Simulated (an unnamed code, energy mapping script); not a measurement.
# EuO in the rock-salt structure: J from the energies of magnetic orders, part 2 of 2

Aim: the exchange couplings of EuO in the rock-salt structure from the energies of a few collinear orders, and the ordering temperature that they give.

PBEsol; plane waves, collinear spin, no spin–orbit coupling.

So far. Step 5 (Run 4 (compensated +−; cell B, 4 atoms)): The run ends antiferromagnetic, 47.56 meV a magnetic atom above the parallel order of its cell (energies taken at zero occupation width, not the printed F). Step 6 (Parallel start in cell C (6 atoms)): The run ends ferromagnetic. For each magnetic atom its energy differs from the parallel run of the first cell by 0.17 meV, an error that one common reference would have brought in.

In doubt: warnings of the run leave room for a lower electronic state (steps 7, 9, 11), so energies may not be the lowest and differences between runs may mislead.

### 7. Run 6 (uncompensated ++−; cell C, 6 atoms)

This order reverses 5.33 of the 12 neighbours at 3.66 Å, 1.33 of the 6 neighbours at 5.18 Å and 16 of the 24 neighbours at 6.34 Å, counted for an average magnetic atom.

Input file input.yaml:

```yaml
crystal:
  lattice:
    - [0.0, 2.58989784, 2.58989784]
    - [0.0, 2.58989784, -2.58989784]
    - [-7.76969352, -2.58989784, 0.0]
  atoms:
    - { symbol: Eu, position: [0.0, 0.0, 0.0], spin: 7.0 }
    - { symbol: Eu, position: [0.333333333, 0.333333333, 0.666666667], spin: 7.0 }
    - { symbol: Eu, position: [0.666666667, 0.666666667, 0.333333333], spin: -7.0 }
    - { symbol: O, position: [0.833333333, 0.833333333, 0.666666667] }
    - { symbol: O, position: [0.166666667, 0.166666667, 0.333333333] }
    - { symbol: O, position: [0.5, 0.5, 0.0] }
magnetization:
  spin_polarized: true
kpoints:
  mp_grid: { grid: [7, 7, 7] }
hamiltonian:
  xc: pbesol
scf:
  occupations: { method: fermi_dirac, width: 0.05 }
output:
  eigenvalues: true
```

The run is started by

```
> dft run input.yaml --threads 4 --pin off --max-ram 8192MiB --backend cpu --events-out ev --progress --plain --runs-dir out
```

Numbers of over 12 decimals in the logs are rounded to 6 here.

The program printed:

```text
[...]
Crystal: 6 atoms, lattice volume = 104.232 Å³
Basis set: ecut = 420 eV, 2005 PW (Γ)
Bands: 54, of which v1, the nominal top of the filled ones, is band 35 counted from 1 (34 counted from 0)
Symmetry: 16 space group operations
[...]
k-points: 40 of 343
[...]
Starting moments: Σ|m| = 21 μB on 3 of 6 sites
[...]
k-point 0 ↑: bands = [... 31 lower, 13.2241, 13.2537, 13.2537, 13.2939, 13.4347, 13.4484, 13.4484, 13.5003, ... 15 higher]
  k-point 1 ↑: bands = [... 31 lower, 13.2235, 13.2468, 13.2468, 13.3586, 13.4486, 13.4486, 13.4951, 13.4951, ... 15 higher]
  k-point 2 ↑: bands = [... 31 lower, 13.2222, 13.2297, 13.2297, 13.3659, 13.4493, 13.4493, 13.4850, 13.4850, ... 15 higher]
  k-point 39 ↓: bands = [... 31 lower, 13.3421, 14.2328, 14.8847, 16.6783, 17.1280, 17.2056, 17.5967, 17.6422, ... 15 higher]
[key lines of the parts left out:]
SCF converged after 17 iterations
Magnetization: 6.9583 μB (37.9792 up, 31.0208 down)
Free energy (F): -27685.195662 eV
Fermi energy:    13.511414 eV
```

Elapsed: 60 s, on 4 threads of Arm Neoverse N1, shared host; peak memory 0.69 GiB.

The run ends ferrimagnetic, 30.02 meV a magnetic atom above the parallel order of its cell (energies taken at zero occupation width, not the printed F).

### 8. Parallel start in cell D (6 atoms)

A new cell needs its own zero of energy.

This run holds the same structure in another cell (c 8.190 → 8.972 Å, α 102.9 → 90.0°, β 102.9 → 90.0°, γ 90.0 → 120.0°).

Input file input.yaml:

```yaml
crystal:
  lattice:
    - [0.0, 2.58989784, 2.58989784]
    - [-2.58989784, 0.0, -2.58989784]
    - [-5.17979568, -5.17979568, 5.17979568]
  atoms:
    - { symbol: Eu, position: [0.0, 0.0, 0.0], spin: 7.0 }
    - { symbol: Eu, position: [0.333333333, 0.666666667, 0.666666667], spin: 7.0 }
    - { symbol: Eu, position: [0.666666667, 0.333333333, 0.333333333], spin: 7.0 }
    - { symbol: O, position: [0.666666667, 0.333333333, 0.833333333] }
    - { symbol: O, position: [0.0, 0.0, 0.5] }
    - { symbol: O, position: [0.333333333, 0.666666667, 0.166666667] }
magnetization:
  spin_polarized: true
kpoints:
  mp_grid: { grid: [8, 8, 3] }
hamiltonian:
  xc: pbesol
scf:
  occupations: { method: fermi_dirac, width: 0.05 }
output:
  eigenvalues: true
```

The program printed:

```text
[...]
Crystal: 6 atoms, lattice volume = 104.232 Å³
Basis set: ecut = 420 eV, 1973 PW (Γ)
Bands: 54, of which v1, the nominal top of the filled ones, is band 35 counted from 1 (34 counted from 0)
Symmetry: 36 space group operations
[...]
k-points: 25 of 192
[...]
Starting moments: Σ|m| = 21 μB on 3 of 6 sites
[...]
k-point 0 ↑: bands = [... 31 lower, 13.0985, 13.2752, 13.2752, 13.2968, 13.2975, 13.2975, 13.3004, 13.3004, ... 15 higher]
  k-point 1 ↑: bands = [... 31 lower, 13.2515, 13.2515, 13.2627, 13.2627, 13.2637, 13.2976, 13.3000, 13.3045, ... 15 higher]
  k-point 2 ↑: bands = [... 31 lower, 13.2444, 13.2484, 13.2515, 13.2603, 13.2684, 13.2733, 13.2898, 13.2932, ... 15 higher]
  k-point 24 ↓: bands = [... 31 lower, 17.6361, 17.6381, 17.6434, 17.6601, 17.7052, 17.8191, 17.8595, 17.8689, ... 15 higher]
[key lines of the parts left out:]
SCF converged after 14 iterations
Magnetization: 20.9356 μB (44.9678 up, 24.0322 down)
Free energy (F): -27685.280801 eV
Fermi energy:    13.575899 eV
```

Run time: 37 s. Hardware: 4 threads; peak memory 0.59 GiB; 74 s of CPU time.

The run ends ferromagnetic. For each magnetic atom its energy differs from the parallel run of the first cell by 0.34 meV, an error that one common reference would have brought in.

### 9. Run 8 (uncompensated ++−; cell D, 6 atoms)

This order reverses 4 of the 12 neighbours at 3.66 Å, 4 of the 6 neighbours at 5.18 Å and 12 of the 24 neighbours at 6.34 Å, counted for an average magnetic atom.

Edit input.yaml of step 8 so:

```diff
@@ -8,3 +8,3 @@
     - { symbol: Eu, position: [0.333333333, 0.666666667, 0.666666667], spin: 7.0 }
-    - { symbol: Eu, position: [0.666666667, 0.333333333, 0.333333333], spin: 7.0 }
+    - { symbol: Eu, position: [0.666666667, 0.333333333, 0.333333333], spin: -7.0 }
     - { symbol: O, position: [0.666666667, 0.333333333, 0.833333333] }
```

The program printed:

```text
[...]
Crystal: 6 atoms, lattice volume = 104.232 Å³
Basis set: ecut = 420 eV, 1973 PW (Γ)
Bands: 54, of which v1, the nominal top of the filled ones, is band 35 counted from 1 (34 counted from 0)
Symmetry: 12 space group operations
[...]
k-points: 25 of 192
[...]
Starting moments: Σ|m| = 21 μB on 3 of 6 sites
[...]
k-point 0 ↑: bands = [... 31 lower, 13.2572, 13.2611, 13.2674, 13.2674, 13.3031, 13.3937, 13.4468, 13.4468, ... 15 higher]
  k-point 1 ↑: bands = [... 31 lower, 13.2571, 13.2611, 13.2777, 13.2777, 13.3560, 13.4236, 13.4236, 13.9261, ... 15 higher]
  k-point 2 ↑: bands = [... 31 lower, 13.2330, 13.2375, 13.2407, 13.2751, 13.3408, 13.3503, 13.4112, 13.9753, ... 15 higher]
  k-point 24 ↓: bands = [... 31 lower, 14.7289, 15.5632, 15.8574, 16.0573, 16.4360, 16.7458, 17.5486, 17.6001, ... 15 higher]
[key lines of the parts left out:]
SCF converged after 17 iterations
Magnetization: 6.9381 μB (37.9691 up, 31.0309 down)
Free energy (F): -27685.201007 eV
Fermi energy:    13.477157 eV
```

Run time: 61 s. Hardware: 4 threads; peak memory 0.62 GiB.

The run ends ferrimagnetic, 29.27 meV a magnetic atom above the parallel order of its cell (energies taken at zero occupation width, not the printed F).

### 10. Order 9: parallel, cell E of 6 atoms

A new cell needs its own zero of energy.

This run holds the same structure in another cell (b 3.663 → 5.180 Å, c 8.972 → 6.344 Å, α 90.0 → 114.1°, β 90.0 → 106.8°, γ 120.0 → 90.0°).

Input file input.yaml:

```yaml
crystal:
  lattice:
    - [0.0, -2.58989784, -2.58989784]
    - [-5.17979568, 0.0, 0.0]
    - [2.58989784, 5.17979568, -2.58989784]
  atoms:
    - { symbol: Eu, position: [0.666666667, 0.666666667, 0.333333333], spin: 7.0 }
    - { symbol: Eu, position: [0.333333333, 0.333333333, 0.666666667], spin: 7.0 }
    - { symbol: Eu, position: [0.0, 0.0, 0.0], spin: 7.0 }
    - { symbol: O, position: [0.666666667, 0.166666667, 0.333333333] }
    - { symbol: O, position: [0.333333333, 0.833333333, 0.666666667] }
    - { symbol: O, position: [0.0, 0.5, 0.0] }
magnetization:
  spin_polarized: true
kpoints:
  mp_grid: { grid: [7, 7, 7] }
hamiltonian:
  xc: pbesol
scf:
  occupations: { method: fermi_dirac, width: 0.05 }
output:
  eigenvalues: true
```

The program printed:

```text
[...]
Crystal: 6 atoms, lattice volume = 104.232 Å³
Basis set: ecut = 420 eV, 2005 PW (Γ)
Bands: 54, of which v1, the nominal top of the filled ones, is band 35 counted from 1 (34 counted from 0)
Symmetry: 24 space group operations
[...]
k-points: 64 of 343
[...]
Starting moments: Σ|m| = 21 μB on 3 of 6 sites
[...]
k-point 0 ↑: bands = [... 31 lower, 13.0769, 13.1720, 13.1720, 13.2021, 13.2021, 13.2497, 13.2497, 13.2857, ... 15 higher]
  k-point 1 ↑: bands = [... 31 lower, 13.1627, 13.1844, 13.1944, 13.2253, 13.2386, 13.2539, 13.2667, 13.2672, ... 15 higher]
  k-point 2 ↑: bands = [... 31 lower, 13.1627, 13.1724, 13.1973, 13.2225, 13.2306, 13.2338, 13.2539, 13.2598, ... 15 higher]
  k-point 63 ↓: bands = [... 31 lower, 17.5155, 17.5855, 17.5855, 17.6614, 17.6614, 17.8353, 17.8353, 17.8992, ... 15 higher]
[key lines of the parts left out:]
SCF converged after 14 iterations
Magnetization: 20.9179 μB (44.9589 up, 24.0411 down)
Free energy (F): -27685.281980 eV
Fermi energy:    13.561288 eV
```

Elapsed: 93 s, on 4 threads; peak memory 0.8 GiB; 3 min of CPU time.

The run ends ferromagnetic. For each magnetic atom its energy differs from the parallel run of the first cell by 0.17 meV, an error that one common reference would have brought in.

### 11. Uncompensated ++− start in cell E (6 atoms)

This order reverses 6.67 of the 12 neighbours at 3.66 Å, 2.67 of the 6 neighbours at 5.18 Å and 8 of the 24 neighbours at 6.34 Å, counted for an average magnetic atom.

Edit input.yaml of step 10 so:

```diff
@@ -8,3 +8,3 @@
     - { symbol: Eu, position: [0.333333333, 0.333333333, 0.666666667], spin: 7.0 }
-    - { symbol: Eu, position: [0.0, 0.0, 0.0], spin: 7.0 }
+    - { symbol: Eu, position: [0.0, 0.0, 0.0], spin: -7.0 }
     - { symbol: O, position: [0.666666667, 0.166666667, 0.333333333] }
```

The program printed:

```text
[...]
Crystal: 6 atoms, lattice volume = 104.232 Å³
Basis set: ecut = 420 eV, 2005 PW (Γ)
Bands: 54, of which v1, the nominal top of the filled ones, is band 35 counted from 1 (34 counted from 0)
Symmetry: 8 space group operations
[...]
k-points: 64 of 343
[...]
Starting moments: Σ|m| = 21 μB on 3 of 6 sites
[...]
k-point 0 ↑: bands = [... 31 lower, 13.2152, 13.2573, 13.2753, 13.2998, 13.3020, 13.4076, 13.4163, 13.4652, ... 15 higher]
  k-point 1 ↑: bands = [... 31 lower, 13.2088, 13.2513, 13.2736, 13.3107, 13.3511, 13.4085, 13.4457, 13.6393, ... 15 higher]
  k-point 2 ↑: bands = [... 31 lower, 13.2116, 13.2394, 13.2697, 13.3263, 13.3282, 13.3910, 13.4154, 13.5712, ... 15 higher]
  k-point 63 ↓: bands = [... 31 lower, 15.3573, 15.4578, 16.1204, 16.3617, 16.4144, 17.2374, 17.5246, 17.5649, ... 15 higher]
[key lines of the parts left out:]
SCF converged after 17 iterations
Magnetization: 6.9604 μB (37.9802 up, 31.0198 down)
Free energy (F): -27685.154737 eV
Fermi energy:    13.504934 eV
```

Elapsed: 1.8 min, on 4 threads; peak memory 0.82 GiB; 3.3 min of CPU time.

The run ends ferrimagnetic, 45.20 meV a magnetic atom above the parallel order of its cell (energies taken at zero occupation width, not the printed F).

### 12. Mapping onto a Heisenberg model

Each energy difference is a sum of couplings weighted by the pairs that the order reverses. A few near shells are fitted to the differences by least squares. Energies are those extrapolated to zero occupation width, not the free energies F.

The orders that converged (zero: parallel moments in the same cell):

```csv
order,atoms,energy (meV a magnetic atom),moments (μB),moments kept as typed,"opposed neighbours at 3.66, 5.18, 6.34 Å"
parallel in cell A,4,0.00,6.62,yes,"0, 0, 0"
compensated +− in cell A,4,42.62,6.56,yes,"8, 0, 16"
parallel in cell B,4,0.00,6.62,yes,"0, 0, 0"
compensated +− in cell B,4,47.56,6.56,yes,"6, 6, 12"
parallel in cell C,6,0.00,6.62,yes,"0, 0, 0"
uncompensated ++− in cell C,6,30.02,6.56 to 6.58,yes,"5.33, 1.33, 16"
parallel in cell D,6,0.00,6.62,yes,"0, 0, 0"
uncompensated ++− in cell D,6,29.27,6.56 to 6.58,yes,"4, 4, 12"
parallel in cell E,6,0.00,6.62,yes,"0, 0, 0"
uncompensated ++− in cell E,6,45.20,6.54 to 6.58,yes,"6.67, 2.67, 8"
```

The Heisenberg fit (each pair counts twice, positive J is ferromagnetic):

```csv
pair,distance (Å),neighbours,J (meV)
Eu–Eu,3.66,12,3.15
Eu–Eu,5.18,6,1.26
Eu–Eu,6.34,24,-0.235
Eu–Eu,7.33,12,0.0200
```

Adding the shell at 8.19 Å gives 3.2, 1.3, -0.23, 0.0087 and -0.043 meV and a mean-field temperature of 308 K, an exact solve that tests nothing.

In mean field these couplings order at 309 K, at q = 0 (the pattern repeats with the chemical cell).

### 13. Monte Carlo

Mean field ignores fluctuations and overstates the ordering temperature, so the model is also sampled. The heat capacity peaks where order sets in.

Classical unit spins with these couplings on 8×8×8 copies of a cell that holds the lowest order (512 spins), heat-bath sweeps, cooled from random directions, 831 sweeps to settle and 2493 measured at each temperature, averaged over 4 runs.

```csv
T (K),order along the lowest pattern,net moment,heat capacity (k_B a spin)
37.1,0.95,0.95,1.08
63.4,0.91,0.91,1.08
103,0.84,0.84,1.14
129,0.80,0.80,1.27
156,0.74,0.74,1.40
195,0.62,0.62,1.78
221,0.51,0.51,2.05
235,0.43,0.43,2.12
248,0.32,0.32,2.02
274,0.17,0.17,0.80
314,0.11,0.11,0.37
340,0.09,0.09,0.27
```

The smoothed heat capacity peaks at 230 K.

### 14. Against another level

The first set of orders, under PBE+U (6 eV), took 27 min of CPU time summed over its finished orders (seed run apart), these 17 min.

```csv
quantity,this set,first set
"J at 3.66 Å, meV",3.15,1.19
"J at 5.18 Å, meV",1.26,0.336
"J at 6.34 Å, meV",-0.235,0.00521
"J at 7.33 Å, meV",0.0200,0.0116
"ordering temperature, mean field, K",309,128
"heat-capacity peak, Monte Carlo, K",230,100
```

The coupling that led in the first set goes from 1.19 to 3.15 meV.

### 15. Outcome

```yaml
lowest_order_tried: parallel
largest_fitted_value_eu_eu_at_3p66_a: 3.15 meV
ordering_temperature_mean_field: 309 K
heat_capacity_peak_monte_carlo: 230 K
```

What this shows: Of the orders tried, EuO in the rock-salt structure prefers parallel moments under PBEsol, and the heat capacity of the fitted model peaks near 230 K (Monte Carlo, classical spins). The coupling at 3.66 Å is 2.6 times that of the first set, at 0.64 times the CPU time. The largest fitted coupling is the Eu–Eu pair at 3.66 Å, ferromagnetic at 3.1 meV, across a ligand at about 90°. The orders also reverse pairs at 8.19 Å, which are not fitted, so the fitted values hold their part too. With 5 differences for 4 couplings the fit misses by 0.53 meV at most, a small part of the spread. In the fitted orders moments change by up to 1.2 % against the parallel run of the same cell, so their size stays put. Every order is gapless on its mesh at this level. In a metal exchange reaches farther, and a short model of fixed moments is less apt; where the compound is in fact an insulator, these couplings come from a wrongly metallic state. Monte Carlo puts the peak at 0.75 of the mean-field temperature, since mean field leaves out fluctuations. In tests on simple cubic and body-centred models such peaks lay 5 to 6 % under the bulk value. The cell was built from a prototype and relaxed; a distortion that needs a larger cell, or another structure that the compound may prefer, is not captured.

Calculation against experiment:

| quantity | measured | PBE (U 6 eV) | PBEsol, Monte Carlo |
| --- | --- | --- | --- |
| lattice constant a (Å) | 5.144 | 5.180 (+0.7 %) | - |
| ordering temperature (spin model) (K) | 69 | - | 230 (+234.1 %) |

Measured values from arxiv:0903.1632 (2009) and arxiv:1611.07465 (2016).

How well it matches: The lattice constant a is off by +0.7 %. The ordering temperature is off by +234.1 %. Zero-point motion and thermal expansion (measured at up to 300 K) are not in the computed lattice constants.

[Logs and program files are shortened in this print: banners, set-up blocks, solver, clock and traceback lines can be left out without a mark of their own.]

[Logs are printed without paths, hosts, clocks, repeated set-up lines and the standing remarks that a program may print on its own settings, such as how far it seeks lower states.]

[Hosts, paths, dates, database ids (printed as entryN), source tags and the programs' standing remarks are cut or masked in the printed files.]

[Where a cell is said to come from a database of computed structures, the database is the Materials Project.]
